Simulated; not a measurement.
# V_B (−1) in a 36-atom cell of BP (F-43m), part 2 of 2

Wanted: the geometry of V_B at charge −1 in BP (F-43m), and the states that it brings. We take a cell of 36 host atoms with 1 B taken out.

Plane-wave PAW DFT, r2SCAN; relaxation and single points of a defect supercell at fixed charge in a uniform background.

So far: Set-up; Geometry, r2SCAN.

## 3. Single point

Level of this step: plane-wave PAW DFT, r2SCAN; single point of a charged defect supercell on the structure relaxed with r2SCAN; PAW set soft_1.

Defect states can disperse in a cell of this size, so the energy is taken again at a 2×2×2 shifted mesh, on the relaxed structure. This run also reports how far each state near the gap is spread, and the spin density at the nuclei.

The sampling is now a 2×2×2 shifted mesh.

File qm1_M2.point/input.yaml:

```yaml
crystal:
  checkpoint: "../qm1_M2.relax.run"
  host: checkpoint
total_charge: -1
basis:
  ecutwfc: 500
  xc_grid: 2
hamiltonian:
  xc: r2scan
  pseudopotentials: { kind: paw, paw: { folder: soft_1 } }
kpoints:
  mp_grid: { grid: [2, 2, 2], shift: [0.5, 0.5, 0.5] }
magnetization:
  spin_polarized: true
  initial_magnetization: 2
  spin_locking: { lock_magnetization: hard }
scf:
  occupations: { method: fermi_dirac, width: 0.01 }
  max_iter: 80
output:
  forces: true
  eigenvalues: true
  charged_corrections:
    epsilon: 9.31
    static_epsilon: 9.42
    defect_position: [0.5, 0.333333, 0.666667]
  eigenstates: { localisation: true }
  populations: true
  efg: {}
checkpoint:
  read: "../qm1_M2.relax.run"
  write: "../qm1_M2.point.run"
  compress: false
  write_wavefunctions: false
  write_every: 100000
```

Run with:

```sh
$ dft run input.yaml --threads 4 --pin off --max-ram 7536MiB --backend cpu --events-out ev --progress --plain --runs-dir out
```

Numbers of over 12 decimals in the logs are rounded to 6 here.

Output:

```text
[...]
crystal.checkpoint: the structure is that of <dir>, a `relax` run, at its step 5: its result, under r2scan at a charge of -1 e; 35 atoms read, 0 with a starting moment; crystal.structure_sha256 for this input is
[...]
Crystal: 35 atoms, lattice volume = 420.086 Å³
Basis set: ecut = 500 eV, 10687 PW (Γ), exchange–correlation on 96×144×144 points (8 copies of the dense FFT grid, shifted against one another)
Bands: 107, of which v1, the nominal top of the filled ones, is band 71 counted from 1 (70 counted from 0)
Symmetry: 1 space group operations
[...]
k-points: 4 of 8 (time reversal used)
[...]
Stability of the state it starts from, as read at its close in the collinear treatment: not read, because the mixer in use, unlike msr1, does not test its closes by its own steps (another_mixer); its run was given moments
Starting moments: Σ|m| = 2 μB on 35 of 35 sites; this step starts from the density that it was given
[...]
SCF iter  12: F=-16330.647684 eV  HF=-16330.647684 eV  |F-HF|=1.54e-9  |Δ(HF+E_count)|=   9.97e-9  Δρ=7.78e-7 (↑7.32e-7 ↓7.78e-7)  dr2=7.52e-9  dr2_τ=2.99e-11  dr2_m=2.62e-10  M=2.000 μB ∫|m|=2.078 μB  ethr=1.84e-11  ⟨swp⟩=4.0  Hψ=2064  notcnv=0
SCF 1 converged in 12 iterations: F = -16330.647684 eV  dr2 = 7.52e-9
[...]
this state was not tested for a lower state beside it, because the mixer in use, unlike msr1, does not test its closes by its own steps (another_mixer; see scf.mixing.algorithm and scf.lower_state_search)
SCF converged after 12 iterations
Magnetization: 2.0000 μB (72.0000 up, 70.0000 down)
Absolute magnetization: 2.0791 μB (∫|ρ↑−ρ↓|, with the PAW one-centre terms)
[...]
Per-site moments (μB) at R_I (Å): [(0.000133266, 0.805803), (0.032802, 0.800713), (-0.00147632, 0.807023), [... 32 left out ...]
Free energy (F): -16330.647684 eV
[...]
Internal energy: -16330.647683 eV  (E = F + TS)
E sigma→0 (E₀):  -16330.647684 eV
Entropy (-TS):   -0.000001 eV (-0.000 meV/atom)
Fermi energy:    9.622859 (↑ 10.220101, ↓ 9.507134) eV
[...]
--- Forces (eV/Å), atoms counted from 1 ---
  atom   1  B     -0.35665277     0.00447914     0.01192272
  atom   2  P      0.28907530    -0.04199587    -0.19533000
  [... 1 atom left out ...]
  atom   4  P      0.52036677    -0.48725494    -0.48617282
  atom   5  B     -0.24432938     0.06429400     0.14433595
  atom   6  P     -0.06788680    -0.03987338    -0.09680195
  [... 2 atoms left out ...]
  atom   9  B     -0.24318948     0.13580056     0.06388208
  atom  10  P     -0.06848135    -0.09820561    -0.03162666
  atom  11  B     -0.55188959     0.07567589     0.07880206
  [... 7 atoms left out ...]
  atom  19  B     -0.03254080     0.04676389     0.00500614
  [... 2 atoms left out ...]
  atom  22  P      0.20983859     0.12007968     0.12999475
  [... 4 atoms left out ...]
  atom  27  B     -0.19784250     0.14133131     0.26906564
  [... 4 atoms left out ...]
  atom  32  B     -0.03294684     0.00951592     0.04668034
  [... 3 atoms left out ...]
  max |Σ_I F_I| component: 4.38e-3 eV/Å
--- PAW observables at the nuclei: V_zz in 10²¹ V/m², potentials from the cell's mean, atoms counted from 1 ---
  [... 6 lines on atoms farther from the defect left out ...]
  atom   4  P  V_zz =    -2.940581   η = 0.7789   by run symmetry: allowed
            electrostatic potential = -1495.565668 V   contact ρ = 16088.408439 e/Å³   contact ρ_s (e/Å³): all electrons +1.729201, valence +1.613267
  atom   5  B  V_zz =    +0.220468   η = 0.9682   by run symmetry: allowed
[...]
atom   6  P  V_zz =    -2.754837   η = 0.1104   by run symmetry: allowed
[...]
atom   9  B  V_zz =    +0.219103   η = 0.9775   by run symmetry: allowed
[...]
atom  10  P  V_zz =    -2.764331   η = 0.1092   by run symmetry: allowed
[...]
atom  11  B  V_zz =    +0.257268   η = 0.1885   by run symmetry: allowed
[...]
atom  19  B  V_zz =    -0.246278   η = 0.1525   by run symmetry: allowed
[...]
atom  22  P  V_zz =    -1.399909   η = 0.4737   by run symmetry: allowed
[...]
atom  27  B  V_zz =    -0.270480   η = 0.4071   by run symmetry: allowed
[...]
atom  32  B  V_zz =    -0.245544   η = 0.1542   by run symmetry: allowed
[...]
--- Charged-cell corrections in eV (Makov–Payne, q = -1.000 e, ε = 9.310 of the electrons, 9.420 with the ions) ---
[...]
E_corr1          = +0.289570  (monopole, q²α_M/2εL)
  F Makov-Payne    = n/a  (the rows are of the electrons' constant alone; dft place-levels tells what screens the charge)
[...]
--- Band table (eV; the first three rows and the last of 8) ---
[...]
[... further k-points left out ...]
--- Löwdin populations: 35 sites ---
  site symbol       q [e]    m [muB]
     0      B      3.6456    -0.0001
     1      P      4.2961     0.0700
  [... 1 atom left out ...]
     3      P      4.6095     0.3791
     4      B      3.6413     0.0019
     5      P      4.6172     0.3305
  [... 2 atoms left out ...]
     8      B      3.6410     0.0019
     9      P      4.6176     0.3299
    10      B      3.6255     0.0442
  [... 7 atoms left out ...]
    18      B      3.6366     0.0219
  [... 2 atoms left out ...]
    21      P      4.5678     0.4394
  [... 4 atoms left out ...]
    26      B      3.6530     0.0246
  [... 4 atoms left out ...]
    31      B      3.6366     0.0220
  [... 3 atoms left out ...]
  spilling = 0.008682 (of n_electrons = 142.000000)
```

The job ended after 15 s (4 threads of AMD EPYC 9B45 (Zen 5), shared host; peak memory 1.8 GiB).

In the SCF lines HF is the Harris–Foulkes energy and dr2 the Hartree energy of the density residual, in eV; the loop may stop once dr2 is under the threshold and the program's other checks hold. Hψ counts applications of the Hamiltonian.

Under r2SCAN at a 2×2×2 shifted mesh the largest force component on this structure is 0.55 eV/Å, so it isn't at rest in these settings.

States next to the filling edge at the first k-point, on the run's own zero (eigenstates.tsv). The participation number counts the atoms that a state is spread over, of 35; bands count from 0.

```
spin  band  energy (eV)  occupation  participation  largest share on  share
down    64        7.194        1.00           31.0               P26   0.04
down    65        7.446        1.00           29.4               P29   0.05
down    66        7.495        1.00           30.3               B23   0.04
down    67        7.899        1.00           28.8               P12   0.05
down    68        8.197        1.00           28.5                B1   0.06
down    69        9.397        1.00            9.0                P4   0.26
down    70        9.834        0.00            6.1               P22   0.34
down    71       10.209        0.00            8.0                P6   0.23
down    72       11.188        0.00           31.4               P29   0.05
down    73       11.431        0.00           30.8               P31   0.06
down    74       11.722        0.00           29.8               P29   0.05
  up    66        7.417        1.00           30.2               B13   0.05
  up    67        7.767        1.00           27.3               P22   0.06
  up    68        8.087        1.00           27.3                B1   0.06
  up    69        8.832        1.00            7.6                P4   0.31
  up    70        9.113        1.00            8.4               P22   0.29
  up    71        9.623        1.00            9.3                P6   0.21
  up    72       11.134        0.00           31.9               P29   0.04
  up    73       11.380        0.00           31.3               P31   0.05
  up    74       11.688        0.00           30.1               P35   0.05
  up    75       11.712        0.00           28.9               P31   0.06
  up    76       12.012        0.00           30.8               P22   0.05
```

Under r2SCAN at the first k-point of a 2×2×2 shifted mesh, the highest filled state is spin up, spread over 9 of 35 atoms, and the lowest empty one, 0.21 eV above it, is spin down, spread over 6 of 35 atoms.

Löwdin populations of the atoms near the centre, and their excess over far atoms of the same element, which can also hold differences between inequivalent host sites (the log counts sites from 0):

```
atom  distance from the centre (Å)  electrons  excess
  P4                          1.94      4.610   0.296
 P10                          1.95      4.618   0.305
  P6                          1.96      4.617   0.304
 P22                          1.97      4.568   0.255
  B9                          3.18      3.641  -0.007
 B32                          3.18      3.637  -0.012
  B5                          3.18      3.641  -0.007
 B19                          3.19      3.637  -0.011
```

The largest moments in the atoms' spheres: P22 0.15, P4 0.13, P6 0.12, P10 0.12, B11 0.04, P2 0.03 μB.

Contact couplings A = (2/3) μ0 ge μB gN μN ρs / (2S h), for each element's most abundant magnetic isotope:

```
atom  isotope  distance from the centre (Å)  contact spin density (e/Å³)  A (MHz)
 P22      31P                          1.97                         2.12    283.9
  P6      31P                          1.96                         2.02    271.1
 P10      31P                          1.95                         2.02    271.0
  P4      31P                          1.94                         1.73    232.0
 P20      31P                          3.75                        0.254     34.1
 P33      31P                          3.75                        0.254     34.1
  P2      31P                          4.94                        0.231     30.9
 P16      31P                          4.93                        0.230     30.9
 P14      31P                          4.94                        0.222     29.8
 P28      31P                          3.76                       0.0803     10.8
```

From the caveats of place-levels on the r2SCAN run of this state at a 2×2×2 shifted mesh, each cut to its opening words:

- charge −1 (2 μB): it parts from the run at its places by a charge that spreads by about 1 Å along one vector (0.9 Å or more is wide), by its potential at epsilon 9.31, taken for [...]
- charge −1 (2 μB): the host's ions (past the first shell or, of a walk that freed a part, those that it held) aren't shown at rest: they stand up to 0.034 Å off their sites, 2.96 [...]
- charge −1 (2 μB): its sublattices stand up to 0.0027 Å off the host's, which by the two runs' forces adds about -0.02 eV to its energy against the host's, and moves the band [...]
- charge −1 (2 μB): flagged: stability check not made

## 4. What came out

```yaml
charge: −1
total_moment: 2.00 μB, locked in the input
energy_gained_in_the_first_finished_relaxation_of_this_state_as_set_up: 0.94 eV, from the randomly displaced start
largest_displacement_from_the_ideal_sites: 0.05 Å
atoms_nearest_to_the_centre: P 1.94, P 1.95, P 1.96, P 1.97, B 3.18, B 3.18, B 3.18, B 3.19, B 3.20, B 3.20, B 3.21, B 3.21, B 3.22, B 3.22 Å
correction_by_place_levels_image_charge_and_alignment_r2scan: 0.57 eV
highest_filled_state_at_the_first_k_point: spin up, spread over 9 of 35 atoms
lowest_empty_state_at_the_first_k_point: 0.21 eV above it, spin down, spread over 6 of 35 atoms
```

At charge −1 the cell relaxes by 0.94 eV from its start (a figure that depends in part on that start) in its first finished relaxation; after the last one (r2SCAN) atoms stand up to 0.05 Å from the ideal sites; at the first k-point the highest filled state is spread over 9 of 35 atoms and the lowest empty one lies 0.21 eV above it. place-levels (r2SCAN) holds charge −1 at 2 μB (lowest) and 0 μB (0.17 eV over the lowest), and puts (0/−1) at 0.52 eV and (−1/−2) at 1.34 eV (no change of the lowest state) above the valence top, with a gap of 1.24 eV. The energy fell by 0.938 eV from the randomly displaced start; against the sites as typed, P4 ends farthest off, by 0.05 Å, once the mean shift is taken out. Against a neutral run at the same places, place-levels reads the difference in charge as wide (1.03 Å where it is widest against the cell, wide from 0.91 Å); the carrier so read can be that of either run. Limits: the images are only 6.4 Å apart; r2SCAN makes the gap too small and tends to spread out bound carriers; force components of up to 0.55 eV/Å remain in a run at the final settings.

[Logs are printed without paths, hosts, clocks, repeated set-up lines and the standing remarks that a program may print on its own settings, such as how far it seeks lower states.]

[Hosts, paths, dates, database ids (printed as entryN), source tags and the programs' standing remarks are cut or masked in the printed files.]

[A defect's name tells the site on which it was built; relaxed atoms can leave that site.]

[For some hosts the program warned that the k-mesh of the response run may be too coarse for force constants and the static dielectric constant; such warnings are not shown here.]
